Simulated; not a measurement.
# The self-interstitial Mg_i (4-fold void) in MgS (F-43m) at charge 0, part 2 of 2

Wanted: the geometry of Mg_i (4-fold void) at charge 0 in MgS (F-43m), and the states that it brings. We take a cell of 54 host atoms with 1 Mg put in.

Plane-wave PAW DFT, r2SCAN; relaxation and single points of a defect supercell.

So far: The starting structure; Geometry, r2SCAN.

## Step 3: Single point

Level of this step: plane-wave PAW DFT, r2SCAN; single point of a neutral defect supercell on the structure relaxed with r2SCAN; PAW set soft_1.

Defect states can disperse in a cell of this size, so the energy is taken again at a 2×2×2 shifted mesh, on the relaxed structure. This run also reports how far each state near the gap is spread.

The sampling is now a 2×2×2 shifted mesh.

File q0.point/input.yaml:

```yaml
crystal:
  checkpoint: "../q0.relax.run"
  host: checkpoint
basis:
  ecutwfc: 500
  xc_grid: 2
hamiltonian:
  xc: r2scan
  pseudopotentials: { kind: paw, paw: { folder: soft_1 } }
kpoints:
  mp_grid: { grid: [2, 2, 2], shift: [0.5, 0.5, 0.5] }
scf:
  occupations: { method: fermi_dirac, width: 0.01 }
  max_iter: 100
output:
  forces: true
  eigenvalues: true
  charged_corrections:
    epsilon: 4.14
    static_epsilon: 6.73
    defect_position: [0.25, 0.25, 0.916667]
  eigenstates: { localisation: true }
  populations: true
  band_densities: [{ bands: [v1, v1] }, { bands: [c1, c1] }]
  write_density: true
  write_potential: true
  volumetric_format: npy
  elf: true
checkpoint:
  read: "../q0.relax.run"
  write: "../q0.point.run"
  compress: false
  write_wavefunctions: false
  write_every: 100000
```

Run with:

```console
$ dft run input.yaml --threads 4 --pin off --max-ram 15073MiB --backend cpu --events-out ev --progress --plain --runs-dir out
```

Numbers of over 12 decimals in the logs are rounded to 6 here.

The log of the run:

```text
[...]
crystal.checkpoint: the structure is that of <dir>, a `relax` run, at its step 18: its result, under r2scan at a charge of 0 e; 55 atoms read, 0 with a starting moment; crystal.structure_sha256 for this input is
[...]
Crystal: 55 atoms, lattice volume = 1226.153 Å³
Basis set: ecut = 500 eV, 30923 PW (Γ), exchange–correlation on 180×180×180 points (8 copies of the dense FFT grid, shifted against one another)
Bands: 276, of which v1, the nominal top of the filled ones, is band 221 counted from 1 (220 counted from 0)
Symmetry: 1 space group operations
[...]
k-points: 4 of 8 (time reversal used)
[...]
SCF iter   6: F=-78480.759513 eV  HF=-78480.759513 eV  |F-HF|=1.37e-9  |Δ(HF+E_count)|=   7.10e-8  Δρ=1.08e-6  dr2=1.48e-8  dr2_τ=1.17e-9  ethr=2.26e-11  ⟨swp⟩=21.0  Hψ=10199  notcnv=0
SCF 1 converged in 6 iterations: F = -78480.759513 eV  dr2 = 1.48e-8
[...]
SCF converged after 6 iterations
Free energy (F): -78480.759513 eV
[...]
Internal energy: -78480.759513 eV  (E = F + TS)
E sigma→0 (E₀):  -78480.759513 eV
Fermi energy:    6.800437 eV
[...]
--- Forces (eV/Å), atoms counted from 1 ---
  atom   1  Mg     0.01550431     0.01046871     0.01647636
  atom   2  S      0.00569432    -0.03105280    -0.06196730
  [... 4 atoms left out ...]
  atom   7  Mg    -0.03834206     0.03625044     0.03110396
  atom   8  S      0.04694125     0.03468405     0.00553322
  [... 3 atoms left out ...]
  atom  12  S     -0.03263877    -0.05852598    -0.03450587
  [... 7 atoms left out ...]
  atom  20  S      0.04239577     0.07785071     0.03596485
  [... 3 atoms left out ...]
  atom  24  S     -0.06863908    -0.03648364     0.00452680
  atom  25  Mg    -0.02565741    -0.03764674    -0.02407876
  [... 3 atoms left out ...]
  atom  29  Mg     0.04079982     0.04108067    -0.04033161
  atom  30  S      0.00732568     0.03389274     0.05329045
  [... 24 atoms left out ...]
  atom  55  Mg     0.03578371    -0.04000699     0.04795988
  max |Σ_I F_I| component: 6.03e-3 eV/Å
--- Band table (eV) ---
[...]
[... further k-points left out ...]
--- Löwdin populations: 55 sites ---
  site symbol       q [e]
     0     Mg      8.5641
     1      S      7.3265
  [... 4 atoms left out ...]
     6     Mg      8.6092
     7      S      7.3253
  [... 3 atoms left out ...]
    11      S      7.3183
  [... 7 atoms left out ...]
    19      S      7.3589
  [... 3 atoms left out ...]
    23      S      7.3259
    24     Mg      8.7002
  [... 3 atoms left out ...]
    28     Mg      8.6071
    29      S      7.3251
  [... 24 atoms left out ...]
    54     Mg      9.1970
  spilling = 0.008365 (of n_electrons = 442.000000)
--- Band densities, each state counted as filled ---
  window                                       electrons  max residual (eV)  cut levels
  bands: [v1, v1]                               2.000000             2.7e-9           0
  bands: [c1, c1]                               2.000000             3.2e-4           0
```

Run time: 2.7 min. Hardware: 4 threads of Arm Neoverse V1, shared host; peak memory 7.3 GiB.

Reading the cycles: dr2 is the Hartree energy of the density residual (eV), the measure of convergence; HF is the Harris–Foulkes estimate of the energy, which meets the free energy F at convergence.

Under r2SCAN at a 2×2×2 shifted mesh the largest force component on this structure is 0.08 eV/Å.

States next to the filling edge at the first k-point, on the run's own zero (eigenstates.tsv). The participation number counts the atoms that a state is spread over, of 55; bands count from 0.

| spin | band | energy (eV) | occupation | participation | largest share on | share |
| --- | --- | --- | --- | --- | --- | --- |
| both | 215 | 2.785 | 2.00 | 23.3 | S26 | 0.12 |
| both | 216 | 2.883 | 2.00 | 24.4 | S40 | 0.09 |
| both | 217 | 2.887 | 2.00 | 15.7 | S12 | 0.19 |
| both | 218 | 3.059 | 2.00 | 12.4 | S30 | 0.13 |
| both | 219 | 3.158 | 2.00 | 8.6 | S20 | 0.25 |
| both | 220 | 6.066 | 2.00 | 7.7 | Mg55 | 0.30 |
| both | 221 | 7.383 | 0.00 | 50.1 | Mg19 | 0.04 |
| both | 222 | 7.784 | 0.00 | 47.5 | Mg31 | 0.05 |
| both | 223 | 7.891 | 0.00 | 43.3 | Mg19 | 0.07 |
| both | 224 | 7.941 | 0.00 | 50.0 | Mg5 | 0.03 |
| both | 225 | 8.121 | 0.00 | 44.8 | Mg25 | 0.06 |

Under r2SCAN at the first k-point of a 2×2×2 shifted mesh, the highest filled state is spread over 8 of 55 atoms, and the lowest empty one, 1.32 eV above it, is spread over 50 of 55 atoms.

Löwdin populations of the atoms near the centre, and their excess over far atoms of the same element, which can also hold differences between inequivalent host sites (the log counts sites from 0):

| atom | distance from the centre (Å) | electrons | excess |
| --- | --- | --- | --- |
| Mg55 | 0.76 | 9.197 | 0.631 |
| Mg29 | 2.32 | 8.607 | 0.041 |
| Mg7 | 2.32 | 8.609 | 0.043 |
| Mg25 | 2.39 | 8.700 | 0.134 |
| S24 | 2.78 | 7.326 | 0.009 |
| S2 | 2.78 | 7.326 | 0.009 |
| S12 | 3.02 | 7.318 | 0.001 |
| S20 | 3.06 | 7.359 | 0.042 |

Smooth density of the highest filled band in the bc plane at fractional x = 0.250, through the centre, with atoms of Mg within 0.45 Å of it.

Ten even steps from '0' (0.00 Å⁻³) to '9' (0.16 Å⁻³), each cell a mean:
```
0000002158862000000000000000000000
0000001148985200000000000000000000
0000001257975310000000000000000000
0000000135664210000000000000000000
0000000012333100000000000000000000
0000000000111000000000000000000000
0000000000000000000000000000000000
0000000000000000000000000000000000
0000000000000000000000000000000000
0000000000000000000000000000000000
0000000000000000000000000000000000
0000000000000000000000000000000000
0000000000000000000000000000000000
0000000000000000000000000000000000
0000000000000000000000000000000000
0000000000000000000000000000000000
0000000000000000000000000000000000
0000000000000000000000000000000000
0000000000000000000000000000000000
0000000000000000000000000000000000
0000000000000000000000000000000000
0000000110000000000000000000000000
0000001232100000000000000000000000
0000001356420000000000000000000000
```
Columns run along b (12.0 Å), rows up along c (12.0 Å). Atoms in or near the plane, at fractional coordinates: Mg at (0.18, 0.95).

Smooth density of the lowest empty band in the bc plane at fractional x = 0.250, through the centre, with atoms of Mg within 0.45 Å of it.

Ten even steps from '0' (0.01 × 1e-2 Å⁻³) to '9' (1.58 × 1e-2 Å⁻³), each cell a mean:
```
2111100012221002589987531012345654
2100100001211001479998742101234554
2100000001111000246888753100123343
2100000000000000013566643100001233
1100000000000000001234432100000112
1000000000000000000012221100000011
0000000000000000000001100000111110
0000111111100000011111100011222221
2100111111110001111111110012333332
2110111111111001112222110011234443
3210001111110000112222110001123443
2210000111110000001222210000012333
2110000001100000000112110000001223
1100000000000000000011110000000011
0000000000000000111110000000000000
0001111111000001111111100000000000
0001111111100001222222110000000000
0001111111110001122222110001111100
0000011111110000112222110000111110
0000001111110000011222110000111110
0000000111110000000111110000111110
0000000111110000011111100011122110
0000000111110001233321000112333310
1111000012210002456654200012345542
```
Columns run along b (12.0 Å), rows up along c (12.0 Å). Atoms in or near the plane, at fractional coordinates: Mg at (0.18, 0.95).

ELF in the bc plane at fractional x = 0.250, through the centre, with atoms of Mg within 0.45 Å of it. It is the smooth field of the valence electrons, not physical close to the nuclei.

Values, 13 rows by 16 columns, each cell a mean:
```
0.23 0.19 0.17 0.29 0.49 0.53 0.22 0.11 0.04 0.04 0.06 0.09 0.14 0.06 0.03 0.10
0.07 0.14 0.12 0.14 0.54 0.87 0.30 0.07 0.08 0.04 0.03 0.09 0.14 0.10 0.03 0.03
0.07 0.19 0.27 0.17 0.31 0.35 0.18 0.14 0.20 0.08 0.07 0.08 0.22 0.28 0.11 0.06
0.06 0.07 0.11 0.09 0.05 0.07 0.07 0.07 0.14 0.08 0.07 0.06 0.07 0.14 0.10 0.06
0.07 0.06 0.07 0.02 0.03 0.07 0.07 0.06 0.05 0.03 0.06 0.07 0.05 0.06 0.03 0.05
0.06 0.09 0.07 0.02 0.02 0.05 0.09 0.08 0.04 0.02 0.03 0.07 0.09 0.06 0.02 0.02
0.07 0.19 0.24 0.09 0.05 0.06 0.14 0.22 0.13 0.05 0.06 0.10 0.22 0.22 0.07 0.05
0.07 0.10 0.17 0.12 0.07 0.08 0.09 0.12 0.12 0.06 0.06 0.09 0.12 0.19 0.10 0.06
0.07 0.08 0.08 0.04 0.06 0.07 0.08 0.11 0.04 0.04 0.09 0.13 0.18 0.06 0.04 0.05
0.06 0.08 0.08 0.02 0.02 0.06 0.08 0.08 0.03 0.02 0.04 0.09 0.11 0.05 0.02 0.03
0.09 0.14 0.07 0.02 0.02 0.06 0.16 0.18 0.08 0.03 0.04 0.07 0.08 0.05 0.04 0.05
0.20 0.12 0.12 0.15 0.12 0.06 0.11 0.24 0.18 0.06 0.09 0.11 0.08 0.07 0.07 0.21
0.52 0.23 0.12 0.23 0.57 0.10 0.15 0.08 0.11 0.06 0.06 0.13 0.18 0.05 0.06 0.17
```
Columns run along b (12.0 Å), rows up along c (12.0 Å). Atoms in or near the plane, at fractional coordinates: Mg at (0.18, 0.95).

From the caveats of place-levels on the r2SCAN run of this state at a 2×2×2 shifted mesh, each cut to its opening words:

- charge 0: the far atoms show a dipole or second moment of the defect's charge, for which the correction takes or leaves out 0.168 eV: further moments aren't read, and [...]

## Step 4: Summary of results

```json
{
 "charge": "0",
 "total moment": "none, the run has no spin polarisation",
 "energy gained in the first finished relaxation of this state as set up": "1.82 eV, from the start as set up",
 "largest displacement from the places given at the start": "0.85 Å",
 "neighbours of Mg55": "S 2.37, S 2.54, S 2.54, Mg 2.62, Mg 2.67, Mg 2.81, Mg 2.81 Å",
 "highest filled state at the first k-point": "spread over 8 of 55 atoms",
 "lowest empty state at the first k-point": "1.32 eV above it, spread over 50 of 55 atoms"
}
```

In words: At charge 0 the cell relaxes by 1.82 eV from its start (a figure that depends in part on that start) in its first finished relaxation; after the last one (r2SCAN) atoms stand up to 0.85 Å from the places given at the start; at the first k-point the highest filled state is spread over 8 of 55 atoms and the lowest empty one lies 1.32 eV above it. place-levels (r2SCAN) holds charge 0 at 0 μB, and puts (+1/0) at 3.84 eV and (0/−1) at 4.56 eV above the valence top, with a gap of 4.14 eV. The energy fell by 1.817 eV from the randomly displaced start; against the sites as typed, Mg19 ends farthest off, by 0.85 Å, once the mean shift is taken out. Mg55 ends 0.76 Å from where it was put, so the defect's name tells the start alone. What this leaves open: r2SCAN makes the gap too small and tends to spread out bound carriers.

[Logs are printed without paths, hosts, clocks, repeated set-up lines and the standing remarks that a program may print on its own settings, such as how far it seeks lower states.]

[Hosts, paths, dates, database ids (printed as entryN), source tags and the programs' standing remarks are cut or masked in the printed files.]

[A defect's name tells the site on which it was built; relaxed atoms can leave that site.]

[For some hosts the program warned that the k-mesh of the response run may be too coarse for force constants and the static dielectric constant; such warnings are not shown here.]
